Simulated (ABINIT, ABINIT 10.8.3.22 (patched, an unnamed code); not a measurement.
# CsBH4 (F-43m): changed settings of a GW run in ABINIT

What do changed inputs do to GW on CsBH4 (F-43m)?

Program: ABINIT 10.8.3.22 (patched build). Level of theory: LDA and many-body steps on it, plane waves. Results are calculated unless marked as measured.

### Step 1. Starting point

The structure is cubic, space group F-43m (No. 216). Conventional cell: a = 7.332 Å, b = 7.332 Å, c = 7.332 Å, α = 90.00°, β = 90.00°, γ = 90.00°. Nearest to Cs lie 12 H at 3.12 Å and 6 B at 3.67 Å. B has 4 H at 1.23 Å and 6 Cs at 3.67 Å nearest. H has 1 B at 1.23 Å and 3 H at 2.00 Å and 3 Cs at 3.12 Å nearest. Farther neighbours are not listed.

The cell and positions are those that the Materials Project relaxed with its own functionals (PBE, PBE+U or r2SCAN), kept fixed. Spin-orbit coupling is left out unless a step names it.

### Step 2. Screening, 2×2×2 mesh, 73 bands, screening to 114.3 eV

This step: ABINIT 10.8.3.22 (patched build); RPA screening on LDA, plane waves, norm-conserving pseudopotentials.

The RPA dielectric matrix is built and inverted for each q.

run.abi

```
acell 3*1.0 Angstrom
rprim 
  0.000000000000 3.665985860000 3.665985860000
  3.665985860000 0.000000000000 3.665985860000
  3.665985860000 3.665985860000 0.000000000000
ntypat 3
znucl 55 5 1
natom 6
typat 1 2 3 3 3 3
xred 
  0.000000000000 0.000000000000 0.000000000000
  0.500000000000 0.500000000000 0.500000000000
  0.596621622500 0.596621622500 0.596621622500
  0.210135132500 0.596621622500 0.596621622500
  0.596621622500 0.596621622500 0.210135132500
  0.596621622500 0.210135132500 0.596621622500
pp_dirpath "pseudos"
pseudos "Cs.upf, B.upf, H.upf"
ecut 34
ngkpt 2 2 2
nshiftk 1
shiftk 0 0 0
kptopt 1
chksymbreak 0
istwfk *1
occopt 1
irdwfk 1
optdriver 3
nband 73
ecuteps 4.2
inclvkb 2
awtr 1
symchi 1
indata_prefix "in"
outdata_prefix "out"
tmpdata_prefix "tmp"
```

Launch:

```bash
$ abinit run.abi > log
```

Output:

```text
.Version 10.8.3.22 of ABINIT. v10.8.2 released Aug 2026.

 Symmetries : space group F-4 3 m (#216); Bravais cF (face-center cubic)
[... echo of the input left out ...]
== DATASET  1 ==================================================================
-   mpi_nproc: 1, omp_nthreads: -1 (-1 if OMP is not activated)

--- !DatasetInfo
iteration_state: {dtset: 1, }
dimensions: {natom: 6, nkpt: 3, mband: 73, nsppol: 1, nspinor: 1, nspden: 1, mpw: 6346, }
cutoff_energies: {ecut:  34.0, pawecutdg:  -1.0, }
electrons: {nelect:   1.60000000E+01, charge:   0.00000000E+00, occopt:   1.00000000E+00, tsmear:   1.00000000E-02, }

 SCREENING: Calculation of the susceptibility and dielectric matrices

 Based on a program developped by R.W. Godby, V. Olevano, G. Onida, and L. Reining.
 Incorporated in ABINIT by V. Olevano, G.-M. Rignanese, and M. Torrent.
.Using double precision arithmetic ; gwpc =  8

[... cell and pseudopotentials left out ...]
--------------------------------------------------------------------------------

 ==== K-mesh for the wavefunctions ====
 Number of points in the irreducible wedge :     3
[... list of points left out ...]
 Together with 24 symmetry operations and time-reversal symmetry
 yields     8 points in the full Brillouin Zone.

 ==== Q-mesh for the screening function ====
 Number of points in the irreducible wedge :     3
[... list of points left out ...]
 Together with 24 symmetry operations and time-reversal symmetry
 yields     8 points in the full Brillouin Zone.

 setmesh: FFT mesh size selected  =    36x   36x   36
          total number of points  =        46656

 vcoul_init : cutoff-mode = AUXILIARY_FUNCTION
 q-points for optical limit:   1
     1)      0.000010    0.000020    0.000030

- screening: taking advantage of time-reversal symmetry
- Maximum band index for partially occupied states nbvw = 8
- Remaining bands to be divided among processors   nbcw = 65
- Number of bands treated by each node ~65

 Number of electrons calculated from density =   16.0000; Expected =   16.0000
 average of density, n =  0.024061
 r_s =    2.1488
 omega_plasma =   14.9629 [eV]

 calculating chi0 at frequencies [eV] :
  1    0.000000E+00    0.000000E+00
  2    0.000000E+00    1.496291E+01

--------------------------------------------------------------------------------
  q-point number  1        q = ( 0.000000, 0.000000, 0.000000) [r.l.u.]
--------------------------------------------------------------------------------
[... chi0 elements left out ...]
 For q-point:  0.000010 0.000020 0.000030
  dielectric constant =   2.3483
  dielectric constant without local fields =   2.7419

  Average fulfillment of the sum rule on Im[epsilon] for q-point    1 :     71.58  [%]
[... wings left out ...]
  q-point number  2        q = ( 0.500000, 0.000000, 0.000000) [r.l.u.]
--------------------------------------------------------------------------------
[... chi0 elements left out ...]
  Average fulfillment of the sum rule on Im[epsilon] for q-point    2 :     81.67  [%]

 [... 1 further q-points ...]
```

Elapsed: 9.8 s, on 1 MPI rank of Arm Neoverse V2, shared host; peak memory 0.32 GiB.

Numbers from this step:

- ε∞ with local fields, on this mesh, along the program's q direction: 2.348
- the same without local fields: 2.742
- plasma frequency: 14.96 eV
- plane waves in the screening matrix: 283

Local fields lower ε∞ by 14 %. On a Γ-centred mesh this coarse the value itself is usually too large, while a short band sum pulls it down.

### Step 3. Base

The self-energy is evaluated for the states that the input lists, and the levels follow from it, in one-shot runs by the linearised quasiparticle equation.

This step: G0W0 on LDA, plane waves, norm-conserving pseudopotentials.

run.abi, as its differences from that of step 2:

```diff
@@ -27,8 +27,17 @@
 irdwfk 1
-optdriver 3
+optdriver 4
 nband 73
+gwcalctyp 0
+ecutsigx 34
+symsigma 1
+nkptgw 2
+kptgw 
+  0.5000000000 0.5000000000 0.0000000000
+  0.0000000000 0.0000000000 0.0000000000
+bdgw 
+  7 10
+  6 12
 ecuteps 4.2
-inclvkb 2
-awtr 1
-symchi 1
+irdscr 1
+ppmodel 1
 indata_prefix "in"
```

Launch:

```bash
$ abinit run.abi > log
```

Output:

```text
.Version 10.8.3.22 of ABINIT. v10.8.2 released Aug 2026.

 Symmetries : space group F-4 3 m (#216); Bravais cF (face-center cubic)
[... echo of the input left out ...]
== DATASET  1 ==================================================================
-   mpi_nproc: 1, omp_nthreads: -1 (-1 if OMP is not activated)

--- !DatasetInfo
iteration_state: {dtset: 1, }
dimensions: {natom: 6, nkpt: 3, mband: 73, nsppol: 1, nspinor: 1, nspden: 1, mpw: 6346, }
cutoff_energies: {ecut:  34.0, pawecutdg:  -1.0, }
electrons: {nelect:   1.60000000E+01, charge:   0.00000000E+00, occopt:   1.00000000E+00, tsmear:   1.00000000E-02, }

 SIGMA: Calculation of the GW corrections

 Based on a program developped by R.W. Godby, V. Olevano, G. Onida, and L. Reining.
 Incorporated in ABINIT by V. Olevano, G.-M. Rignanese, and M. Torrent.
.Using double precision arithmetic ; gwpc =  8

[... cell and pseudopotentials left out ...]
--------------------------------------------------------------------------------

 ==== K-mesh for the wavefunctions ====
 Number of points in the irreducible wedge :     3
[... list of points left out ...]
 Together with 24 symmetry operations and time-reversal symmetry
 yields     8 points in the full Brillouin Zone.

 ==== Q-mesh for screening function ====
 Number of points in the irreducible wedge :     3
[... list of points left out ...]
 Together with 24 symmetry operations and time-reversal symmetry
 yields     8 points in the full Brillouin Zone.

 vcoul_init : cutoff-mode = AUXILIARY_FUNCTION
 q-points for optical limit:   1
     1)      0.000010    0.000020    0.000030
 setmesh: FFT mesh size selected  =    54x   54x   54
          total number of points  =       157464

 Number of electrons calculated from density =   16.0000; Expected =   16.0000
 average of density, n =  0.024061
 r_s =    2.1488
 omega_plasma =   14.9629 [eV]

 === KS Band Gaps ===
  >>>> For spin  1
   Minimum direct gap =   5.2971 [eV], located at k-point      :   0.5000  0.5000  0.0000
   Fundamental gap    =   5.2971 [eV], Top of valence bands at :   0.5000  0.5000  0.0000
                                       Bottom of conduction at :   0.5000  0.5000  0.0000
 SIGMA fundamental parameters:
 PLASMON POLE MODEL  1
 number of plane-waves for SigmaX                 6231
 number of plane-waves for SigmaC and W            283
 number of plane-waves for wavefunctions          6231
 number of bands                                    73
 number of independent spin polarizations            1
 number of spinorial components                      1
 number of k-points in IBZ                           3
 number of q-points in IBZ                           3
 number of symmetry operations                      24
 number of k-points in BZ                            8
 number of q-points in BZ                            8
 number of frequencies for dSigma/dE                 9
 frequency step for dSigma/dE [eV]                0.25
 number of omega for Sigma on real axis              0
 max omega for Sigma on real axis  [eV]           0.00
 zcut for avoiding poles [eV]                     0.10

 EPSILON^-1 parameters (SCR file):
 dimension of the eps^-1 matrix on file            283
 dimension of the eps^-1 matrix used               283
 number of plane-waves for wavefunctions          6231
 number of bands                                    73
 number of q-points in IBZ                           3
 number of frequencies                               2
 number of real frequencies                          1
 number of imag frequencies                          1

 matrix elements of self-energy operator (all in [eV])

 Perturbative Calculation

--- !SelfEnergy_ee
iteration_state: {dtset: 1, }
kpoint     : [   0.500,    0.500,    0.000, ]
spin       : 1
KS_gap     :    5.297
QP_gap     :    7.998
Delta_QP_KS:    2.700
data: !SigmaeeData |
     Band     E0 <VxcDFT>   SigX SigC(E0)      Z dSigC/dE  Sig(E)    E-E0       E
        7  -1.916 -12.132 -15.856   2.153   0.810  -0.234 -13.405  -1.273  -3.190
        8  -1.916 -12.132 -15.856   2.153   0.810  -0.234 -13.405  -1.273  -3.190
        9   3.381  -6.841  -2.774  -2.426   0.870  -0.150  -5.414   1.427   4.808
       10   5.981  -7.806  -3.071  -2.757   0.861  -0.162  -6.104   1.702   7.683

--- !SelfEnergy_ee
iteration_state: {dtset: 1, }
kpoint     : [   0.000,    0.000,    0.000, ]
spin       : 1
KS_gap     :    5.702
QP_gap     :    8.466
Delta_QP_KS:    2.764
data: !SigmaeeData |
     Band     E0 <VxcDFT>   SigX SigC(E0)      Z dSigC/dE  Sig(E)    E-E0       E
        6  -1.942 -12.060 -15.855   2.199   0.809  -0.236 -13.351  -1.291  -3.233
        7  -1.942 -12.060 -15.855   2.199   0.809  -0.236 -13.351  -1.291  -3.233
        8  -1.942 -12.060 -15.855   2.199   0.809  -0.236 -13.351  -1.291  -3.233
        9   3.759  -7.386  -3.113  -2.564   0.862  -0.160  -5.913   1.473   5.232
       10   4.778  -7.622  -3.174  -2.542   0.864  -0.157  -5.974   1.648   6.426
       11   4.778  -7.622  -3.174  -2.542   0.864  -0.157  -5.974   1.648   6.426
       12   4.778  -7.622  -3.174  -2.542   0.864  -0.157  -5.974   1.648   6.426

== END DATASET(S) ==============================================================
================================================================================

 -outvars: echo values of variables after computation  --------
           etotal      0.0000000000E+00
            nband          73
             nkpt           3
          spgroup         216
 [... the other variables as echoed above ...]

 Calculation completed.
```

Run time: 12 s. Hardware: 1 MPI rank; peak memory 0.28 GiB.

This step gave:

```yaml
g0w0_gap_on_the_points_computed: 7.998 eV
starting_gap_on_the_mesh: 5.297 eV
k_of_the_valence_top: 0.5, 0.5, 0
k_of_the_conduction_bottom: 0.5, 0.5, 0
z_at_the_valence_top: 0.81
z_at_the_conduction_bottom: 0.87
least_direct_g0w0_gap_on_the_computed_points: 7.998 eV
```

The gap on the mesh goes from 5.30 eV to 8.00 eV, a correction of +2.70 eV.

(Part 1 of 2 ends here.)

[Paths, hosts, dates, memory and timing lines, banners, echoed tables and standing remarks are left out of the program output.]

[Logs are printed without paths, hosts, clocks, repeated set-up lines and the standing remarks that a program may print on its own settings, such as how far it seeks lower states.]

[Runs of the session that timed out or met a known fault of the program may be left out.]

[Hosts, paths, dates, database ids (printed as entryN), source tags and the programs' standing remarks are cut or masked in the printed files.]

[G0W0 gaps are taken among the corrected bands and points alone; a level outside them can change the order at an edge.]

[Where the unnamed code stands beside ABINIT at settings called matched, ABINIT's density can come from a denser mesh and the files from another edition; pairs whose starting gaps differed by over 0.03 eV were left out, so agreement reads better than it is.]
